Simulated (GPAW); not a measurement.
# Magnetic state of MnGe from several starts

Wanted: the moments of MnGe and the energy of each order that was tried.

Method: PBE; plane waves with GPAW's PAW setups, scalar-relativistic, in GPAW 26.7.0.

**Measured values to reproduce.**

“Magnetic, thermodynamic, and electrical transport properties of the noncentrosymmetric B20 germanides MnGe and CoGe” (2014, arxiv:1407.2968) quotes from earlier work for MnGe, cubic B20 (FeSi type) (earlier experiment): moment (saturation moment per Mn at low temperature and fields above 80 kOe) about 2 μB [literature value quoted as a limit approached at low temperature and fields above 80 kOe].

### Step 1. Set-up

Symmetry: P2_13, No. 198, cubic system. The conventional cell has a = 4.725 Å, b = 4.725 Å, c = 4.725 Å, α = 90.00°, β = 90.00°, γ = 90.00°. Nearest to Mn lie 7 Ge at 2.41 to 2.65 Å. Nearest to Ge lie 7 Mn at 2.41 to 2.65 Å. Farther neighbours are not listed.

The cell comes from a database of computed structures and need not be the stable phase.

### Step 2. Start 1: ferro ++++

The parallel start comes first: it fits the smallest cell, keeps the most symmetry and shows whether parallel moments form.

File order1.py:

```python
import json
import numpy as np
from ase import Atoms
from ase.parallel import paropen, parprint
from gpaw import GPAW

atoms = Atoms(['Mn', 'Mn', 'Mn', 'Mn', 'Ge', 'Ge', 'Ge', 'Ge'],
    cell=[[4.72500306, 0.0, 0.0],
         [0.0, 4.72500306, 0.0],
         [0.0, 0.0, 4.72500306]],
    scaled_positions=[[0.63711182, 0.13711182, 0.36288818],
         [0.13711182, 0.36288818, 0.63711182],
         [0.36288818, 0.63711182, 0.13711182],
         [0.86288818, 0.86288818, 0.86288818],
         [0.34236337, 0.84236337, 0.65763663],
         [0.84236337, 0.65763663, 0.34236337],
         [0.65763663, 0.34236337, 0.84236337],
         [0.15763663, 0.15763663, 0.15763663]],
    pbc=True,
    magmoms=[3.5, 3.5, 3.5, 3.5, 0.0, 0.0, 0.0, 0.0])
atoms.calc = GPAW(mode={'name': 'pw', 'ecut': 550},
    xc='PBE',
    kpts={'size': (8, 8, 8), 'gamma': True},
    occupations={'name': 'fermi-dirac', 'width': 0.05},
    convergence={'density': 1e-05, 'energy': 1e-05},
    maxiter=200,
    txt='order1.txt')
e = atoms.get_potential_energy(force_consistent=True)
res = {'free_energy': e, 'energy_sigma0': atoms.get_potential_energy(), 'fermi_energy': atoms.calc.get_fermi_level()}
res['moments'] = atoms.get_magnetic_moments().tolist()
res['total'] = atoms.get_magnetic_moment()
parprint('site moments (muB):', np.round(res['moments'], 3))
parprint(f"total moment: {res['total']:.3f} muB")
parprint(f'free energy: {e:.6f} eV')
atoms.calc.write('order1.gpw')
with paropen('results.json', 'w') as f:
    json.dump(res, f)
```

Launch:

```bash
$ OMP_NUM_THREADS=1 mpirun -n 2 gpaw python order1.py > order1.log
```

Log:

```text
site moments (muB): [ 2.046  2.046  2.046  2.046 -0.076 -0.076 -0.076 -0.076]
total moment: 7.742 muB
free energy: -57.800392 eV

--- order1.txt ---
Input parameters:
  mode=PW(ecut=550),
  convergence={'density': 1e-05, 'energy': 1e-05},
  kpts=MonkhorstPack(size=(8, 8, 8), gamma=True),
  maxiter=200,
  occupations=Occupations(name='fermi-dirac', width=0.05),
  xc=XC(name='PBE')

Diagonalizing LCAO Hamiltonian
Converting LCAO to pw mode
    .-----------.
   /|         Mn|
  / |           |
 *  |   GeGe    |
 |  Mn          |
 |  |        Ge |
 |  .--MnMn-----.
 | /           /
 |/Ge         /
 *-----------*

Atoms  # Å, Bohr magnetons
|   | symbol |        x |        y |        z |    initial magnetic moments |
|---|--------|----------|----------|----------|-----------------------------|
| 0 |     Mn | 3.010355 | 0.647854 | 1.714648 | ( 0.0000,  0.0000,  3.5000) |
| 1 |     Mn | 0.647854 | 1.714648 | 3.010355 | ( 0.0000,  0.0000,  3.5000) |
| 2 |     Mn | 1.714648 | 3.010355 | 0.647854 | ( 0.0000,  0.0000,  3.5000) |
| 3 |     Mn | 4.077149 | 4.077149 | 4.077149 | ( 0.0000,  0.0000,  3.5000) |
| 4 |     Ge | 1.617668 | 3.980170 | 3.107335 | ( 0.0000,  0.0000,  0.0000) |
| 5 |     Ge | 3.980170 | 3.107335 | 1.617668 | ( 0.0000,  0.0000,  0.0000) |
| 6 |     Ge | 3.107335 | 1.617668 | 3.980170 | ( 0.0000,  0.0000,  0.0000) |
| 7 |     Ge | 0.744834 | 0.744834 | 0.744834 | ( 0.0000,  0.0000,  0.0000) |

Unit cell  # Å
| periodic |        x |        y |        z |  lengths |    angles |
|----------|----------|----------|----------|----------|-----------|
|      yes | 4.725003 | 0.000000 | 0.000000 | 4.725003 | 90.000000 |
|      yes | 0.000000 | 4.725003 | 0.000000 | 4.725003 | 90.000000 |
|      yes | 0.000000 | 0.000000 | 4.725003 | 4.725003 | 90.000000 |

Number of symmetries: 3

BZ-sampling:
  Number of BZ points: 512
  Number of IBZ points: 90

  Monkhorst-Pack size: [8, 8, 8]
  Monkhorst-Pack shift: [0.0625, 0.0625, 0.0625]

K-points  # in reciprocal-cell coordinates
|     |                                coordinates |     weight |
|-----|--------------------------------------------|------------|
|   0 | (  0.00000000,   0.00000000,   0.00000000) | 0.00195312 |
|   1 | (  0.12500000,   0.00000000,  -0.12500000) | 0.01171875 |
|   2 | (  0.12500000,   0.00000000,   0.00000000) | 0.01171875 |
|   3 | (  0.12500000,   0.12500000,  -0.12500000) | 0.01171875 |
|   4 | (  0.12500000,   0.12500000,   0.00000000) | 0.01171875 |
|   5 | (  0.12500000,   0.12500000,   0.12500000) | 0.00390625 |
|   6 | (  0.25000000,  -0.12500000,  -0.25000000) | 0.01171875 |
|   7 | (  0.25000000,  -0.12500000,  -0.12500000) | 0.01171875 |
|   8 | (  0.25000000,  -0.12500000,   0.00000000) | 0.01171875 |
|   9 | (  0.25000000,  -0.12500000,   0.12500000) | 0.01171875 |
| ... |                                            |            |
|  89 | (  0.50000000,   0.50000000,   0.50000000) | 0.00195312 |

Plane wave coefficients: 3136
Cutoff: 550.0 eV

Spin-components: 2 (collinear spins)
Bands:           58
Projectors:      44
Spin-degeneracy: 1
Datatype:        complex128

Parallelization:
  kpt:    2
  domain: 1
  band:   1

Density:
  Valence electrons: 76.0
  Components: 2
  Grid points: [27 27 27]
  Charge: 0.0  # |e|

Potential:
  Grid points: [27 27 27]

species:
  Mn:
    name:    Manganese
    Z:       25.0
    valence: 15
    core:    10
    charge:  0.0  # [|e|]
    compensation charges:
      type: gauss
      rc: 0.38  # [Å]
      lmax: 2
    cutoffs:
      filter: 2.14  # [Å]
      core: 0.86  # [Å]
    projectors
    | kind |    occ | energy [eV] | rcut [Å] |
    |------|--------|-------------|----------|
    |   3s |  2.000 |     -85.859 |    1.275 |
    |   4s |  2.000 |      -5.106 |    1.275 |
    |   3p |  6.000 |     -54.597 |    1.281 |
    |   4p |  0.000 |      -1.371 |    1.281 |
    |   3d |  5.000 |      -6.771 |    1.138 |
    |    d |        |      20.441 |    1.138 |

    Using partial waves for Mn as LCAO basis

  Ge:
    name:    Germanium
    Z:       32.0
    valence: 4
    core:    28
    charge:  0.0  # [|e|]
    compensation charges:
      type: gauss
      rc: 0.32  # [Å]
      lmax: 2
    cutoffs:
      filter: 1.77  # [Å]
      core: 3.42  # [Å]
    projectors
    | kind |    occ | energy [eV] | rcut [Å] |
    |------|--------|-------------|----------|
    |   4s |  2.000 |     -11.726 |    1.005 |
    |   4p |  2.000 |      -3.896 |    1.005 |
    |    s |        |      15.485 |    1.005 |
    |    p |        |      23.315 |    1.005 |
    |    d |        |       0.000 |    1.005 |

    Using partial waves for Ge as LCAO basis

Reference energy: -354446.903701  # eV

eigensolver:
  PPCG
  Converge bands: occupied
  niter=2

density mixing:
  MSR1-Mixer
  Pratt-step length: 0.05
  Maximum mixing coefficient: 0.75
  Old densities: 10
  SVD Regularization: 0.005
  Good broyden scale: 1.0
  Trust region scale: 1.0
  Backstep threshold: 4.0
  History deletion threshold: 6.0
  Fourier metric: weight=20.0, sigma=0.015

occupation numbers:
  Fermi-Dirac:
    width: 0.0500  # eV

poisson solver:
  ecut: 4400.0  # eV

xc functional:
  name: PBE with 2 nearest neighbor stencil

convergence criteria:
- Maximum integral of absolute [dens]ity change: 1e-05 electrons / valence electron
- Maximum [total energy] change in last 3 cyles: 1e-05 eV / valence electron
- Maximum integral of absolute [eigenst]ate change: 4e-08 eV^2 / valence electron
maximum number of iterations: 200

SCF iterations
|iter     |      energy | eigst |  dens |  magmom |
|---------|-------------|-------|-------|---------|
|iter:   1|  -57.568536 | +0.51 |       | +14.0292|
|iter:   2|  -57.411356 | -1.35 | -0.93 | +13.7781|
|iter:   3|  -57.486323 | -1.72 | -0.98 | +11.7448|
|iter:   4|  -57.712180 | -1.69 | -1.19 |  +9.2596|
|iter:   5|  -57.783208 | -2.68 | -1.68 |  +7.9936|
|iter:   6|  -58.045013 | -2.40 | -2.01 |  +8.0103|
|iter:   7|  -57.780216 | -2.60 | -1.54 |  +7.6833|
|iter:   8|  -57.782804 | -3.85 | -2.31 |  +7.7198|
|iter:   9|  -57.782883 | -4.63 | -2.77 |  +7.7382|
|iter:  10|  -57.782847c| -5.64 | -3.35 |  +7.7425|
|iter:  11|  -57.782829c| -6.57 | -3.86 |  +7.7427|
|iter:  12|  -57.782818c| -7.11 | -4.24 |  +7.7428|
|iter:  13|  -57.782815c| -7.52c| -4.63 |  +7.7423|
|iter:  14|  -57.782811c| -7.58c| -4.85 |  +7.7419|
|iter:  15|  -57.782813c| -7.99c| -5.00c|  +7.7419|

Converged in 15 steps
Energy contributions relative to reference atoms: (reference = -354446.903701)

Energy contributions:
  Kinetic:          71.998065
  Coulomb:         -57.761644
  Zero:              0.815702
  External:          0.000000
  Xc:              -72.817357
  Entropy:          -0.035158
  Spinorbit:         0.000000
  ----------------------------
  Free energy:     -57.800392
  Extrapolated:    -57.782813

dipole moment: (0.000585, 0.000585, 0.000585)  # |e|*Ang

Total magnetic moment: (0.000000, 0.000000, 7.741914)

Local magnetic moments
|        x |        y |         z |
|----------|----------|-----------|
| 0.000000 | 0.000000 |  2.045879 |  # Mn   0
| 0.000000 | 0.000000 |  2.045879 |  # Mn   1
| 0.000000 | 0.000000 |  2.045879 |  # Mn   2
| 0.000000 | 0.000000 |  2.045725 |  # Mn   3
| 0.000000 | 0.000000 | -0.075975 |  # Ge   4
| 0.000000 | 0.000000 | -0.075975 |  # Ge   5
| 0.000000 | 0.000000 | -0.075975 |  # Ge   6
| 0.000000 | 0.000000 | -0.075976 |  # Ge   7

Fermi level: 10.431
Eigenvalues  # (at kpt = [0.000, 0.000, 0.000])
| band index |      eig [eV] | occ [0-1] |      eig [eV] | occ [0-1] |
|------------|---------------|-----------|---------------|-----------|
|          0 |       -69.555 |     1.000 |       -67.266 |     1.000 |
|        ... |               |           |               |           |
|         31 |         7.848 |     1.000 |         9.159 |     1.000 |
|         32 |         8.476 |     1.000 |         9.499 |     1.000 |
|         33 |         8.476 |     1.000 |         9.499 |     1.000 |
|         34 |         8.476 |     1.000 |         9.499 |     1.000 |
|         35 |         9.645 |     1.000 |        11.536 |     0.000 |
|         36 |         9.645 |     1.000 |        11.536 |     0.000 |
|         37 |         9.645 |     1.000 |        11.536 |     0.000 |
|         38 |         9.660 |     1.000 |        11.784 |     0.000 |
|         39 |         9.660 |     1.000 |        11.784 |     0.000 |
|         40 |        10.370 |     0.772 |        12.332 |     0.000 |
|         41 |        10.370 |     0.772 |        12.332 |     0.000 |
|         42 |        10.370 |     0.772 |        12.332 |     0.000 |
|         43 |        12.294 |     0.000 |        13.423 |     0.000 |
|         44 |        12.294 |     0.000 |        13.423 |     0.000 |
|         45 |        12.295 |     0.000 |        13.423 |     0.000 |
|         46 |        13.469 |     0.000 |        14.478 |     0.000 |
|        ... |               |           |               |           |
|         57 |        19.170 |     0.000 |        19.347 |     0.000 |

No gap
No difference between direct/indirect transitions
```

Elapsed: 6.5 min, on 2 MPI ranks of Arm Neoverse V2, shared host; peak memory 1 GiB.

Spin moment in the augmentation sphere by atom:

```tsv
atom	spin moment in the augmentation sphere (μB)
Mn1	2.05
Mn2	2.05
Mn3	2.05
Mn4	2.05
Ge5	-0.08
Ge6	-0.08
Ge7	-0.08
Ge8	-0.08
```

This step gave:

```yaml
magnetization: 7.742 μB
final_state: ferromagnetic
```

After 15 cycles the largest moment stands at 2.05 μB.

### Step 3. Order 2, typed as antiferro ++--

Reversing part of the moments tests the sign of the couplings between them.

order2.py is the script of step 2 with these lines changed:

```diff
@@ -19,3 +19,3 @@
     pbc=True,
-    magmoms=[3.5, 3.5, 3.5, 3.5, 0.0, 0.0, 0.0, 0.0])
+    magmoms=[3.5, 3.5, -3.5, -3.5, 0.0, 0.0, 0.0, 0.0])
 atoms.calc = GPAW(mode={'name': 'pw', 'ecut': 550},
@@ -26,3 +26,3 @@
     maxiter=200,
-    txt='order1.txt')
+    txt='order2.txt')
 e = atoms.get_potential_energy(force_consistent=True)
@@ -34,3 +34,3 @@
 parprint(f'free energy: {e:.6f} eV')
-atoms.calc.write('order1.gpw')
+atoms.calc.write('order2.gpw')
 with paropen('results.json', 'w') as f:
```

Launch:

```bash
$ OMP_NUM_THREADS=1 mpirun -n 2 gpaw python order2.py > order2.log
```

Log:

```text
Input parameters:
  mode=PW(ecut=550),
  convergence={'density': 1e-05, 'energy': 1e-05},
  kpts=MonkhorstPack(size=(8, 8, 8), gamma=True),
  maxiter=200,
  occupations=Occupations(name='fermi-dirac', width=0.05),
  xc=XC(name='PBE')

Diagonalizing LCAO Hamiltonian
Converting LCAO to pw mode
    .-----------.
   /|         Mn|
  / |           |
 *  |   GeGe    |
 |  Mn          |
 |  |        Ge |
 |  .--MnMn-----.
 | /           /
 |/Ge         /
 *-----------*

Atoms  # Å, Bohr magnetons
|   | symbol |        x |        y |        z |    initial magnetic moments |
|---|--------|----------|----------|----------|-----------------------------|
| 0 |     Mn | 3.010355 | 0.647854 | 1.714648 | ( 0.0000,  0.0000,  3.5000) |
| 1 |     Mn | 0.647854 | 1.714648 | 3.010355 | ( 0.0000,  0.0000,  3.5000) |
| 2 |     Mn | 1.714648 | 3.010355 | 0.647854 | ( 0.0000,  0.0000, -3.5000) |
| 3 |     Mn | 4.077149 | 4.077149 | 4.077149 | ( 0.0000,  0.0000, -3.5000) |
| 4 |     Ge | 1.617668 | 3.980170 | 3.107335 | ( 0.0000,  0.0000,  0.0000) |
| 5 |     Ge | 3.980170 | 3.107335 | 1.617668 | ( 0.0000,  0.0000,  0.0000) |
| 6 |     Ge | 3.107335 | 1.617668 | 3.980170 | ( 0.0000,  0.0000,  0.0000) |
| 7 |     Ge | 0.744834 | 0.744834 | 0.744834 | ( 0.0000,  0.0000,  0.0000) |

Number of symmetries: 1

BZ-sampling:
  Number of BZ points: 512
  Number of IBZ points: 260

  Monkhorst-Pack size: [8, 8, 8]
  Monkhorst-Pack shift: [0.0625, 0.0625, 0.0625]

Plane wave coefficients: 3136
Cutoff: 550.0 eV

Spin-components: 2 (collinear spins)
Bands:           50
Projectors:      44
Spin-degeneracy: 1
Datatype:        complex128

Parallelization:
  kpt:    2
  domain: 1
  band:   1

Density:
  Valence electrons: 76.0
  Components: 2
  Grid points: [27 27 27]
  Charge: 0.0  # |e|

Potential:
  Grid points: [27 27 27]

[... setups left out ...]
Reference energy: -354446.903701  # eV

convergence criteria:
- Maximum integral of absolute [dens]ity change: 1e-05 electrons / valence electron
- Maximum [total energy] change in last 3 cyles: 1e-05 eV / valence electron
- Maximum integral of absolute [eigenst]ate change: 4e-08 eV^2 / valence electron
maximum number of iterations: 200

SCF iterations
|iter     |      energy | eigst |  dens |  magmom |
|---------|-------------|-------|-------|---------|
|iter:   1|  -57.131718 | +0.57 |       |  -0.0000|
|iter:   2|  -56.958827 | -1.13 | -1.03 |  -0.0000|
|iter:   3|  -57.205166 | -1.42 | -1.07 |  -0.0000|
|iter:   4|  -57.269470 | -1.48 | -1.30 |  +0.0001|
|iter:   5|  -57.351391 | -2.46 | -1.79 |  -0.0008|
|iter:   6|  -57.766388 | -1.89 | -2.00 |  +0.0144|
|iter:   7|  -57.386321 | -1.99 | -1.44 |  +0.0007|
|iter:   8|  -57.427808 | -2.70 | -2.09 |  +0.0005|
|iter:   9|  -57.395108 | -2.99 | -1.89 |  +0.0027|
|iter:  10|  -57.401136 | -3.16 | -2.29 |  +0.0014|
|iter:  11|  -57.397953 | -3.90 | -2.38 |  +0.0016|
|iter:  12|  -57.398304 | -4.28 | -2.74 |  +0.0016|
|iter:  13|  -57.398383c| -4.55 | -3.22 |  +0.0016|
|iter:  14|  -57.398354c| -5.40 | -3.68 |  +0.0017|
|iter:  15|  -57.398314c| -5.69 | -3.97 |  +0.0018|
|iter:  16|  -57.398295c| -6.34 | -4.27 |  +0.0019|
|iter:  17|  -57.398295c| -7.10 | -4.49 |  +0.0019|
|iter:  18|  -57.398293c| -7.56c| -4.36 |  +0.0019|
|iter:  19|  -57.398289c| -7.61c| -4.62 |  +0.0020|
```

Wall time 22 min (2 MPI ranks); peak memory 2 GiB.

The run was cut off at its time limit.

It was cut off while still iterating. More time helps where the residual falls; where it has stalled, the mixing must change.

### Step 4. Start 3: no spin polarisation

This run holds no moments, which gives a state to set the others against.

nospin.py is the script of step 3 with these lines changed:

```diff
@@ -18,4 +18,3 @@
          [0.15763663, 0.15763663, 0.15763663]],
-    pbc=True,
-    magmoms=[3.5, 3.5, -3.5, -3.5, 0.0, 0.0, 0.0, 0.0])
+    pbc=True)
 atoms.calc = GPAW(mode={'name': 'pw', 'ecut': 550},
@@ -26,11 +25,7 @@
     maxiter=200,
-    txt='order2.txt')
+    txt='nospin.txt')
 e = atoms.get_potential_energy(force_consistent=True)
 res = {'free_energy': e, 'energy_sigma0': atoms.get_potential_energy(), 'fermi_energy': atoms.calc.get_fermi_level()}
-res['moments'] = atoms.get_magnetic_moments().tolist()
-res['total'] = atoms.get_magnetic_moment()
-parprint('site moments (muB):', np.round(res['moments'], 3))
-parprint(f"total moment: {res['total']:.3f} muB")
 parprint(f'free energy: {e:.6f} eV')
-atoms.calc.write('order2.gpw')
+atoms.calc.write('nospin.gpw')
 with paropen('results.json', 'w') as f:
```

Launch:

```bash
$ OMP_NUM_THREADS=1 mpirun -n 2 gpaw python nospin.py > nospin.log
```

Log:

```text
free energy: -57.175656 eV

--- nospin.txt ---
Input parameters:
  mode=PW(ecut=550),
  convergence={'density': 1e-05, 'energy': 1e-05},
  kpts=MonkhorstPack(size=(8, 8, 8), gamma=True),
  maxiter=200,
  occupations=Occupations(name='fermi-dirac', width=0.05),
  xc=XC(name='PBE')

Diagonalizing LCAO Hamiltonian
Converting LCAO to pw mode
    .-----------.
   /|         Mn|
  / |           |
 *  |   GeGe    |
[...]
|        ... |               |           |
|         27 |         8.067 |     2.000 |
|         28 |         8.067 |     2.000 |
|         29 |         8.414 |     2.000 |
|         30 |         8.414 |     2.000 |
[...]
|         40 |        11.197 |     0.000 |
|         41 |        11.197 |     0.000 |
|         42 |        11.197 |     0.000 |
|        ... |               |           |
|         49 |        14.427 |     0.000 |

No gap
No difference between direct/indirect transitions


[key lines of the parts left out:]
Free energy:     -57.175656
Converged in 14 steps
dipole moment: (0.000594, 0.000594, 0.000594)  # |e|*Ang
Fermi level: 10.260
```

Wall time 2.7 min (2 MPI ranks); peak memory 0.69 GiB.

This step gave:

* final state: non-magnetic (no spin polarisation)

It lies 156 meV a seeded atom over the first start.

### Step 5. The states side by side

These are free energies at a smearing of 0.05 eV, so its entropy term is in the differences. They are divided by the number of seeded atoms, so that cells of unlike size compare.

Orders:

```tsv
start	final state	typed order kept	energy over the lowest (meV a seeded atom)	largest site moment (μB)	net moment (μB a primitive cell)	mesh matched	CPU time (s)
ferro ++++	ferromagnetic	yes	0	2.046	7.742	yes	785.7
no spin polarisation	non-magnetic	-	156.2	0	0	yes	324.7
```

### Step 6. Summary of results

```
lower run                          : with moments
largest site moment                : 2.05 μB
next state                         : non-magnetic, 156 meV a seeded atom higher
energy gained by spin polarisation : 156 meV a seeded atom
```

**Reading.** No opposed order could be compared. The parallel start holds moments up to 2.05 μB. 1 start gave no converged result and is missing from the ranking; where cut off, the energy had nearly settled, +96.1 meV a seeded atom from the lowest. No antiferromagnetic order was obtained, so the session says nothing on how the moments order. A measured saturation moment is set beside the cell's net spin moment, without the orbital part, divided by the number of magnetic atoms.

Comparison with the measured values:

```
        quantity  measured            PBE
moment (Mn) (μB)         2  1.94 (-3.2 %)
```

Measured values from arxiv:1407.2968 (2014).

How well it matches: The moment is off by -3.2 %. No cell relaxation is part of this session.

[Logs and program files are shortened in this print: banners, set-up blocks, solver, clock and traceback lines can be left out without a mark of their own.]

[Logs are printed without paths, hosts, clocks, repeated set-up lines and the standing remarks that a program may print on its own settings, such as how far it seeks lower states.]

[Hosts, paths, dates, database ids (printed as entryN), source tags and the programs' standing remarks are cut or masked in the printed files.]

[Where a cell is said to come from a database of computed structures, the database is the Materials Project.]
